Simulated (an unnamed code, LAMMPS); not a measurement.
**Glassy 38BaO-62TiO2 (mol %) (110 atoms): where an added charge goes**

Aim: add and remove one electron in glassy 38BaO-62TiO2 (mol %) (110 atoms), with atoms held and relaxed, and read trapping energy and localisation.

Program: the unnamed code. Level of theory: Kohn-Sham DFT, PBE, PAW (set soft_1), plane waves. Results are calculated unless marked as measured.

## Step 1: The starting structure

The cell holds 110 atoms: 16 Ba, 26 Ti and 68 O. Cell: a = 11.808 Å, b = 11.808 Å, c = 11.808 Å, α = 90.0°, β = 90.0°, γ = 90.0°. 110 atoms (16 Ba, 26 Ti, 68 O) placed at random at 4.67 g/cm³, melted at 4000 K for 10 ps at fixed volume with the Morse and Coulomb pair potential with partial charges (Pedone, Malavasi, Menziani, Cormack and Segre, J. Phys. Chem. B 110, 11780 (2006)). Quenched from 4000 K to 300 K at 20 K/ps and fixed volume, held 10 ps at zero pressure, then minimised at fixed cell.

What the set-up can't give: The quench rate of 20 K/ps is many orders above laboratory rates, so the cell is likely richer in defects and strain than a real sample. The starting topology of bonds comes from the classical model, and needn't be the one that DFT or experiment would give. The Brillouin zone is sampled at Γ only, in a cell whose shortest periodic width is 12 Å. The levels lack spin–orbit coupling, which is large for the heavy elements here.

## Step 2: Single point at the start

A single point comes first, to see the forces before anything moves.

Contents of input.yaml:

```yaml
crystal:
  lattice:
    - [11.80797, 0.0, 0.0]
    - [0.0, 11.80797, 0.0]
    - [0.0, 0.0, 11.80797]
  atoms:
    - { symbol: Ba, position: [0.82589, 0.38798, 0.58967] }
    - { symbol: Ba, position: [0.477, 0.21936, 0.36962] }
    - { symbol: Ba, position: [0.7265, 0.97817, 0.60758] }
    - { symbol: Ba, position: [0.00835, 0.20094, 0.15562] }
    - { symbol: Ba, position: [0.3183, 0.72242, 0.32718] }
    - { symbol: Ba, position: [0.33178, 0.38392, 0.89268] }
    - { symbol: Ba, position: [0.27753, 0.88393, 0.8649] }
    - { symbol: Ba, position: [0.53554, 0.05563, 0.85779] }
    - { symbol: Ba, position: [0.83705, 0.68672, 0.67603] }
    - { symbol: Ba, position: [0.94195, 0.86596, 0.87447] }
    - { symbol: Ba, position: [0.64134, 0.41836, 0.87096] }
    - { symbol: Ba, position: [0.48381, 0.70943, 0.65554] }
    - { symbol: Ba, position: [0.27101, 0.1877, 0.66462] }
    - { symbol: Ba, position: [0.93357, 0.88149, 0.35484] }
    - { symbol: Ba, position: [0.23653, 0.40563, 0.2511] }
    - { symbol: Ba, position: [0.84653, 0.43383, 0.21518] }
    - { symbol: Ti, position: [0.14736, 0.82249, 0.57517] }
    - { symbol: Ti, position: [0.55006, 0.51083, 0.16527] }
    - { symbol: Ti, position: [0.40384, 0.96692, 0.54888] }
    - { symbol: Ti, position: [0.56097, 0.49845, 0.4483] }
    - { symbol: Ti, position: [0.99668, 0.38496, 0.89183] }
    - { symbol: Ti, position: [0.33314, 0.64445, 0.00879] }
    - { symbol: Ti, position: [0.82029, 0.16899, 0.85881] }
    - { symbol: Ti, position: [0.61071, 0.86232, 0.36873] }
    - { symbol: Ti, position: [0.32818, 0.15056, 0.06524] }
    - { symbol: Ti, position: [0.74792, 0.64424, 0.40498] }
    - { symbol: Ti, position: [0.04318, 0.56458, 0.45435] }
    - { symbol: Ti, position: [0.06351, 0.6394, 0.15198] }
    - { symbol: Ti, position: [0.58134, 0.23656, 0.62362] }
    - { symbol: Ti, position: [0.2975, 0.47071, 0.53849] }
    - { symbol: Ti, position: [0.78026, 0.71113, 0.11574] }
    - { symbol: Ti, position: [0.00231, 0.04578, 0.63761] }
    - { symbol: Ti, position: [0.61594, 0.75167, 0.88899] }
    - { symbol: Ti, position: [0.0078, 0.23776, 0.4547] }
    - { symbol: Ti, position: [0.47234, 0.89168, 0.11071] }
    - { symbol: Ti, position: [0.62189, 0.22521, 0.10005] }
    - { symbol: Ti, position: [0.12005, 0.14261, 0.89957] }
    - { symbol: Ti, position: [0.09235, 0.91075, 0.11587] }
    - { symbol: Ti, position: [0.7576, 0.1452, 0.35391] }
    - { symbol: Ti, position: [0.2263, 0.0814, 0.33211] }
    - { symbol: Ti, position: [0.14817, 0.58907, 0.75286] }
    - { symbol: Ti, position: [0.77764, 0.99104, 0.09861] }
    - { symbol: O, position: [0.42718, 0.5449, 0.51183] }
    - { symbol: O, position: [0.2865, 0.14199, 0.90297] }
    - { symbol: O, position: [0.10247, 0.0473, 0.77921] }
    - { symbol: O, position: [0.50084, 0.89535, 0.25714] }
    - { symbol: O, position: [0.05237, 0.56507, 0.62038] }
    - { symbol: O, position: [0.65616, 0.62349, 0.80693] }
    - { symbol: O, position: [0.12667, 0.97331, 0.55833] }
    - { symbol: O, position: [0.42715, 0.533, 0.072] }
    - { symbol: O, position: [0.74348, 0.79635, 0.45293] }
    - { symbol: O, position: [0.68179, 0.19973, 0.73996] }
    - { symbol: O, position: [0.8108, 0.67895, 0.26792] }
    - { symbol: O, position: [0.02711, 0.39275, 0.45728] }
    - { symbol: O, position: [0.82863, 0.08382, 0.21788] }
    - { symbol: O, position: [0.22338, 0.26659, 0.07239] }
    - { symbol: O, position: [0.68359, 0.00446, 0.37035] }
    - { symbol: O, position: [0.92716, 0.65228, 0.08559] }
    - { symbol: O, position: [0.96539, 0.1747, 0.9331] }
    - { symbol: O, position: [0.11812, 0.29606, 0.84806] }
    - { symbol: O, position: [0.63122, 0.06548, 0.10052] }
    - { symbol: O, position: [0.12437, 0.81708, 0.99912] }
    - { symbol: O, position: [0.12066, 0.18662, 0.36318] }
    - { symbol: O, position: [0.9819, 0.39644, 0.04052] }
    - { symbol: O, position: [0.1582, 0.74278, 0.70726] }
    - { symbol: O, position: [0.92459, 0.07359, 0.48636] }
    - { symbol: O, position: [0.46879, 0.22234, 0.05147] }
    - { symbol: O, position: [0.07931, 0.73706, 0.47062] }
    - { symbol: O, position: [0.57219, 0.36746, 0.53418] }
    - { symbol: O, position: [0.58202, 0.70321, 0.34955] }
    - { symbol: O, position: [0.32477, 0.04107, 0.43782] }
    - { symbol: O, position: [0.52207, 0.88886, 0.49548] }
    - { symbol: O, position: [0.63117, 0.84906, 0.76936] }
    - { symbol: O, position: [0.78905, 0.02583, 0.94266] }
    - { symbol: O, position: [0.73358, 0.85666, 0.16261] }
    - { symbol: O, position: [0.1469, 0.98642, 0.24687] }
    - { symbol: O, position: [0.37171, 0.76855, 0.09907] }
    - { symbol: O, position: [0.72359, 0.23313, 0.97877] }
    [... 26 atom lines left out ...]
    - { symbol: O, position: [0.68745, 0.49731, 0.3541] }
    - { symbol: O, position: [0.88425, 0.58847, 0.46395] }
    - { symbol: O, position: [0.66084, 0.58952, 0.53645] }
    - { symbol: O, position: [0.13112, 0.04415, 0.02662] }
    - { symbol: O, position: [0.24924, 0.60898, 0.88144] }
    - { symbol: O, position: [0.47934, 0.29386, 0.73282] }
kpoints:
  mp_grid: { grid: [1, 1, 1] }
hamiltonian:
  xc: pbe
  pseudopotentials: { kind: paw, paw: { folder: soft_1 } }
scf:
  occupations: { method: fixed }
output:
  forces: true
```

Command:

```sh
> dft run input.yaml --threads 4 --pin off --max-ram 8192MiB --backend cpu --events-out ev --progress --plain --runs-dir out
```

Numbers of over 12 decimals in the logs are rounded to 6 here.

Output:

```text
[...]
Pseudopotentials: kind: paw
Pseudopotential: Ba, paw, valence charge 10, recommended cutoff 420 eV (normal), soft_1/Ba.paw
Pseudopotential: Ti, paw, valence charge 12, recommended cutoff 420 eV (normal), soft_1/Ti.paw
Pseudopotential: O, paw, valence charge 6, recommended cutoff 420 eV (normal), soft_1/O.paw
[... 5 lines on functional and potentials left out ...]
Crystal: 110 atoms, lattice volume = 1646.363 Å³
Basis set: ecut = 420 eV, 32231 PW (Γ), exchange–correlation on 160×160×160 points (8 copies of the dense FFT grid, shifted against one another)
Bands: 550, of which v1, the nominal top of the filled ones, is band 440 counted from 1 (439 counted from 0)
Symmetry: 1 space group operations
Space group: P1 (ITA 1), of the structure as read, at distance tolerance 1.2e-4 Å
k-points: 1
[... 7 lines on functional and potentials left out ...]
Initial density: superposition of atomic densities (chi_scale 0.1, normalization cell, long waves kept (reshape's long-wave potential 0.73 eV rms))
Initial wavefunctions: pseudopotential atomic-orbital guess
[...]
SCF iter   1: F=—  HF=-198946.982768 eV  |F-HF|=—  |Δ(HF+E_count)|=         —  Δρ=4.95e-2  dr2=9.77e1  ethr=3.10e-3  ⟨swp⟩=6.0  Hψ=1625  notcnv=0  defer=106
preconditioner: auto → Resta (q_TF=auto, 2.458 Å⁻¹)  ε∞=5.4  [insulator: Δε(μ)=0.248 eV  Ē_g=11.022 eV  n_scr=436 (ndim 8)  ℏωp=23.2 eV  f_vac=0.002  ε∞_Penn≈5.4]
[...]
SCF iter  16: F=—  HF=-198928.187342 eV  |F-HF|=—  |Δ(HF+E_count)|=   2.34e-7  Δρ=3.91e-6  dr2=3.09e-7  ethr=7.28e-11  ⟨swp⟩=2.0  Hψ=840  notcnv=0  defer=105
SCF iter  17: F=-198928.187342 eV  HF=-198928.187342 eV  |F-HF|=4.37e-10  |Δ(HF+E_count)|=   8.59e-8  Δρ=1.52e-6  dr2=4.57e-8  ethr=1.14e-11  ⟨swp⟩=2.0  Hψ=1829  notcnv=0
SCF 1 converged in 17 iterations: F = -198928.187342 eV  dr2 = 4.57e-8
[...]
SCF converged after 17 iterations
Free energy (F): -198928.187342 eV
Harris-Foulkes:  -198928.187342 eV  (|F-HF|=4.37e-10)
Internal energy: -198928.187342 eV  (E = F + TS)
E sigma→0 (E₀):  -198928.187342 eV
Fermi energy:    7.610059 eV
--- Per-component energies (eV) ---
[...]
Σ components = -198928.187342   (vs F -198928.187342, Δ=0.00e0)
--- Forces (eV/Å), atoms counted from 1 ---
  atom   1  Ba     0.07510606    -0.50982154    -0.52383786
  atom   2  Ba     0.23472711    -0.21034858     0.11190587
  atom   3  Ba     0.30409793     0.86995879    -0.58000803
  atom   4  Ba     0.06612462    -1.00032171    -0.79641448
[...]
atom 110  O     -0.45612458     0.21126883     0.54453642
  max |Σ_I F_I| component: 4.04e-5 eV/Å
```

Elapsed: 26 s, on 4 threads of Intel Xeon Platinum 8488C (Sapphire Rapids), shared host; peak memory 2.5 GiB; 97 s of CPU time.

The r.m.s. force at the start is 0.69 eV/Å.

## Step 3: Relaxation

The atoms are relaxed in the fixed cell, aiming at the force tolerance of the input.

Contents of input.yaml:

```yaml
crystal:
  lattice:
    - [11.80797, 0.0, 0.0]
    - [0.0, 11.80797, 0.0]
    - [0.0, 0.0, 11.80797]
  atoms:
    [... the 110 atom lines of step 2 ...]
kpoints:
  mp_grid: { grid: [1, 1, 1] }
hamiltonian:
  xc: pbe
  pseudopotentials: { kind: paw, paw: { folder: soft_1 } }
scf:
  occupations: { method: fixed }
output:
  forces: true
relax:
  f_tol: 0.05
  max_steps: 120
```

Output:

```text
[...]
Crystal: 110 atoms, lattice volume = 1646.363 Å³
Basis set: ecut = 420 eV, 32231 PW (Γ), exchange–correlation on 160×160×160 points (8 copies of the dense FFT grid, shifted against one another)
Bands: 550, of which v1, the nominal top of the filled ones, is band 440 counted from 1 (439 counted from 0)
Symmetry: 1 space group operations
[...]
k-points: 1
[...]
SCF iter   1: F=—  HF=-198946.982773 eV  |F-HF|=—  |Δ(HF+E_count)|=         —  Δρ=4.95e-2  dr2=9.77e1  ethr=3.10e-3  ⟨swp⟩=6.0  Hψ=1625  notcnv=0  defer=106
[...]
SCF iter  12: F=-198928.187322 eV  HF=-198928.187325 eV  |F-HF|=3.39e-6  |Δ(HF+E_count)|=   6.28e-5  Δρ=4.39e-5  dr2=3.64e-5  ethr=7.10e-9  ⟨swp⟩=4.0  Hψ=1414  notcnv=0
SCF 1 converged in 12 iterations: F = -198928.187322 eV  dr2 = 3.64e-5
[...]
relax step   1: F+E_penalty+E_count = -198928.18732156 eV  Δ(F+E_penalty+E_count) = +0.000e0 eV  max|allowed force component| = 2.433e0 eV/Å  Δτ_max = 0.0000 Å  (12 SCF iters, dr2 threshold 6.25e-5 eV, accepted)
[...]
relax step   2: F+E_penalty+E_count = -198931.61624057 eV  Δ(F+E_penalty+E_count) = -3.429e0 eV  max|allowed force component| = 1.483e0 eV/Å  Δτ_max = 0.1949 Å  (9 SCF iters, dr2 threshold 1.00e-4 eV, accepted)
[...]
relax step   3: F+E_penalty+E_count = -198932.84438007 eV  Δ(F+E_penalty+E_count) = -1.228e0 eV  max|allowed force component| = 1.440e0 eV/Å  Δτ_max = 0.1817 Å  (8 SCF iters, dr2 threshold 1.00e-4 eV, accepted)
relax step   4: F+E_penalty+E_count = -198934.03814345 eV  Δ(F+E_penalty+E_count) = -1.194e0 eV  max|allowed force component| = 4.537e-1 eV/Å  Δτ_max = 0.2000 Å  (8 SCF iters, dr2 threshold 1.00e-4 eV, accepted)
relax step   5: F+E_penalty+E_count = -198934.35205923 eV  Δ(F+E_penalty+E_count) = -3.139e-1 eV  max|allowed force component| = 5.600e-1 eV/Å  Δτ_max = 0.1208 Å  (9 SCF iters, dr2 threshold 2.04e-5 eV, accepted)
relax step   6: F+E_penalty+E_count = -198934.69614203 eV  Δ(F+E_penalty+E_count) = -3.441e-1 eV  max|allowed force component| = 3.034e-1 eV/Å  Δτ_max = 0.2000 Å  (9 SCF iters, dr2 threshold 3.11e-5 eV, accepted)
relax step   7: F+E_penalty+E_count = -198934.94477676 eV  Δ(F+E_penalty+E_count) = -2.486e-1 eV  max|allowed force component| = 2.387e-1 eV/Å  Δτ_max = 0.2000 Å  (9 SCF iters, dr2 threshold 2.70e-5 eV, accepted)
relax step   8: F+E_penalty+E_count = -198935.00565770 eV  Δ(F+E_penalty+E_count) = -6.088e-2 eV  max|allowed force component| = 3.810e-1 eV/Å  Δτ_max = 0.1941 Å  (9 SCF iters, dr2 threshold 1.67e-5 eV, accepted)
relax step   9: F+E_penalty+E_count = -198935.17163129 eV  Δ(F+E_penalty+E_count) = -1.660e-1 eV  max|allowed force component| = 2.247e-1 eV/Å  Δτ_max = 0.2000 Å  (8 SCF iters, dr2 threshold 8.98e-5 eV, accepted)
relax step  10: F+E_penalty+E_count = -198935.22105602 eV  Δ(F+E_penalty+E_count) = -4.942e-2 eV  max|allowed force component| = 3.357e-1 eV/Å  Δτ_max = 0.1923 Å  (9 SCF iters, dr2 threshold 1.75e-5 eV, accepted)
relax step  11: F+E_penalty+E_count = -198935.28423993 eV  Δ(F+E_penalty+E_count) = -6.318e-2 eV  max|allowed force component| = 1.787e-1 eV/Å  Δτ_max = 0.2000 Å  (8 SCF iters, dr2 threshold 3.92e-5 eV, accepted)
relax step  12: F+E_penalty+E_count = -198935.31620588 eV  Δ(F+E_penalty+E_count) = -3.197e-2 eV  max|allowed force component| = 1.489e-1 eV/Å  Δτ_max = 0.0491 Å  (8 SCF iters, dr2 threshold 9.05e-6 eV, accepted)
relax step  13: F+E_penalty+E_count = -198935.29495493 eV  Δ(F+E_penalty+E_count) = +2.125e-2 eV  max|allowed force component| = 3.131e-1 eV/Å  Δτ_max = 0.2000 Å  (9 SCF iters, dr2 threshold 6.28e-6 eV, rejected (line search))
relax step  14: F+E_penalty+E_count = -198935.35872108 eV  Δ(F+E_penalty+E_count) = -4.252e-2 eV  max|allowed force component| = 8.720e-2 eV/Å  Δτ_max = 0.0986 Å  (12 SCF iters, accepted)
relax step  15: F+E_penalty+E_count = -198935.38170119 eV  Δ(F+E_penalty+E_count) = -2.298e-2 eV  max|allowed force component| = 8.849e-2 eV/Å  Δτ_max = 0.1000 Å  (9 SCF iters, dr2 threshold 2.61e-6 eV, accepted)
relax step  16: F+E_penalty+E_count = -198935.39395407 eV  Δ(F+E_penalty+E_count) = -1.225e-2 eV  max|allowed force component| = 2.778e-1 eV/Å  Δτ_max = 0.1467 Å  (9 SCF iters, dr2 threshold 2.69e-6 eV, accepted)
relax step  17: F+E_penalty+E_count = -198935.42424100 eV  Δ(F+E_penalty+E_count) = -3.029e-2 eV  max|allowed force component| = 1.550e-1 eV/Å  Δτ_max = 0.0902 Å  (6 SCF iters, dr2 threshold 7.72e-5 eV, accepted)
relax step  18: F+E_penalty+E_count = -198935.48389345 eV  Δ(F+E_penalty+E_count) = -5.965e-2 eV  max|allowed force component| = 1.677e-1 eV/Å  Δτ_max = 0.1902 Å  (9 SCF iters, dr2 threshold 7.48e-6 eV, accepted)
relax step  19: F+E_penalty+E_count = -198935.51870084 eV  Δ(F+E_penalty+E_count) = -3.481e-2 eV  max|allowed force component| = 1.646e-1 eV/Å  Δτ_max = 0.1919 Å  (9 SCF iters, dr2 threshold 8.76e-6 eV, accepted)
relax step  20: F+E_penalty+E_count = -198935.52668562 eV  Δ(F+E_penalty+E_count) = -7.985e-3 eV  max|allowed force component| = 1.367e-1 eV/Å  Δτ_max = 0.0795 Å  (7 SCF iters, dr2 threshold 2.61e-5 eV, accepted)
relax step  21: F+E_penalty+E_count = -198935.31502482 eV  Δ(F+E_penalty+E_count) = +2.117e-1 eV  max|allowed force component| = 5.149e-1 eV/Å  Δτ_max = 0.1913 Å  (9 SCF iters, dr2 threshold 1.29e-5 eV, rejected (line search))
relax step  22: F+E_penalty+E_count = -198935.54733770 eV  Δ(F+E_penalty+E_count) = -2.065e-2 eV  max|allowed force component| = 6.850e-2 eV/Å  Δτ_max = 0.0417 Å  (12 SCF iters, accepted)
relax step  23: F+E_penalty+E_count = -198935.54901606 eV  Δ(F+E_penalty+E_count) = -1.678e-3 eV  max|allowed force component| = 1.383e-1 eV/Å  Δτ_max = 0.1000 Å  (11 SCF iters, accepted)
relax step  24: F+E_penalty+E_count = -198935.55598743 eV  Δ(F+E_penalty+E_count) = -6.971e-3 eV  max|allowed force component| = 5.148e-2 eV/Å  Δτ_max = 0.0180 Å  (7 SCF iters, dr2 threshold 4.81e-6 eV, accepted)
relax step  25: F+E_penalty+E_count = -198935.59938491 eV  Δ(F+E_penalty+E_count) = -4.340e-2 eV  max|allowed force component| = 1.649e-1 eV/Å  Δτ_max = 0.2000 Å  (12 SCF iters, accepted)
relax step  26: F+E_penalty+E_count = -198935.61966816 eV  Δ(F+E_penalty+E_count) = -2.028e-2 eV  max|allowed force component| = 2.370e-1 eV/Å  Δτ_max = 0.0503 Å  (8 SCF iters, dr2 threshold 3.77e-6 eV, accepted)
relax step  27: F+E_penalty+E_count = -198935.68538275 eV  Δ(F+E_penalty+E_count) = -6.571e-2 eV  max|allowed force component| = 5.267e-1 eV/Å  Δτ_max = 0.2000 Å  (8 SCF iters, dr2 threshold 5.62e-5 eV, accepted)
relax step  28: F+E_penalty+E_count = -198935.72036040 eV  Δ(F+E_penalty+E_count) = -3.498e-2 eV  max|allowed force component| = 2.015e-1 eV/Å  Δτ_max = 0.0636 Å  (6 SCF iters, dr2 threshold 1.00e-4 eV, accepted)
relax step  29: F+E_penalty+E_count = -198935.78252423 eV  Δ(F+E_penalty+E_count) = -6.216e-2 eV  max|allowed force component| = 2.020e-1 eV/Å  Δτ_max = 0.2000 Å  (9 SCF iters, dr2 threshold 5.94e-6 eV, accepted)
relax step  30: F+E_penalty+E_count = -198935.72312219 eV  Δ(F+E_penalty+E_count) = +5.940e-2 eV  max|allowed force component| = 5.285e-1 eV/Å  Δτ_max = 0.2000 Å  (9 SCF iters, dr2 threshold 5.97e-6 eV, rejected (line search))
relax step  31: F+E_penalty+E_count = -198935.82047929 eV  Δ(F+E_penalty+E_count) = -3.796e-2 eV  max|allowed force component| = 1.307e-1 eV/Å  Δτ_max = 0.0869 Å  (11 SCF iters, accepted)
relax step  32: F+E_penalty+E_count = -198935.83198257 eV  Δ(F+E_penalty+E_count) = -1.150e-2 eV  max|allowed force component| = 5.686e-2 eV/Å  Δτ_max = 0.1000 Å  (8 SCF iters, dr2 threshold 7.14e-6 eV, accepted)
relax step  33: F+E_penalty+E_count = -198935.83629441 eV  Δ(F+E_penalty+E_count) = -4.312e-3 eV  max|allowed force component| = 6.582e-2 eV/Å  Δτ_max = 0.0376 Å  (9 SCF iters, accepted)
[...]
relax step  34: F+E_penalty+E_count = -198935.83863007 eV  Δ(F+E_penalty+E_count) = -2.336e-3 eV  max|allowed force component| = 4.444e-2 eV/Å  Δτ_max = 0.0145 Å  (9 SCF iters, accepted)
SCF converged after 9 iterations
Free energy (F): -198935.838630 eV
[...]
Internal energy: -198935.838630 eV  (E = F + TS)
E sigma→0 (E₀):  -198935.838630 eV
Fermi energy:    7.140286 eV
[...]
--- Forces (eV/Å), atoms counted from 1 ---
  atom   1  Ba     0.01208524     0.00921712    -0.00165503
  atom   2  Ba     0.00080485    -0.00068000    -0.00009582
  atom   3  Ba    -0.02177453    -0.00963266     0.02088599
  atom   4  Ba     0.00451557     0.00575803    -0.00074757
  atom   5  Ba    -0.00458363    -0.01545784    -0.01025978
  atom   6  Ba    -0.00096892    -0.00399244    -0.00496754
  atom   7  Ba    -0.00670886     0.00098871    -0.01129393
  atom   8  Ba    -0.01012925     0.00074103    -0.00521330
  atom   9  Ba     0.00252024    -0.00278720     0.00711003
  atom  10  Ba    -0.00086475    -0.00245582     0.00428680
  atom  11  Ba    -0.00062450    -0.00475673     0.00389964
  atom  12  Ba     0.00617335    -0.00335260     0.01453258
  atom  13  Ba     0.02112411    -0.00003950     0.01232398
  atom  14  Ba     0.00093581     0.00578717    -0.00542930
[...]
atom 109  O     -0.00009115     0.00916478    -0.00642241
  atom 110  O     -0.00898448     0.00362034     0.00027815
  max |Σ_I F_I| component: 6.07e-5 eV/Å
--- Relaxed structure (34 steps of the walk, 31 accepted, 0 SCFs on fresh bases) ---
  F+E_penalty+E_count = -198935.83863007 eV   max|allowed force component| = 4.444e-2 eV/Å
  atoms:
    - { symbol: Ba, position: [0.830924, 0.337071, 0.598819] }
    - { symbol: Ba, position: [0.487138, 0.221600, 0.409573] }
    - { symbol: Ba, position: [0.681308, 1.013666, 0.602252] }
    - { symbol: Ba, position: [-0.00473472, 0.162597, 0.141600] }
[...]
- { symbol: O, position: [0.502143, 0.405774, 0.784579] }
```

The job ended after 8.2 min (4 threads; peak memory 2.5 GiB).

The relaxation converged after 34 steps, 7.65 eV below its start, with a largest force component of 0.044 eV/Å.

(Part 1 of 4 ends here.)

[Logs are printed without paths, hosts, clocks, repeated set-up lines and the standing remarks that a program may print on its own settings, such as how far it seeks lower states.]

[Hosts, paths, dates, database ids (printed as entryN), source tags and the programs' standing remarks are cut or masked in the printed files.]
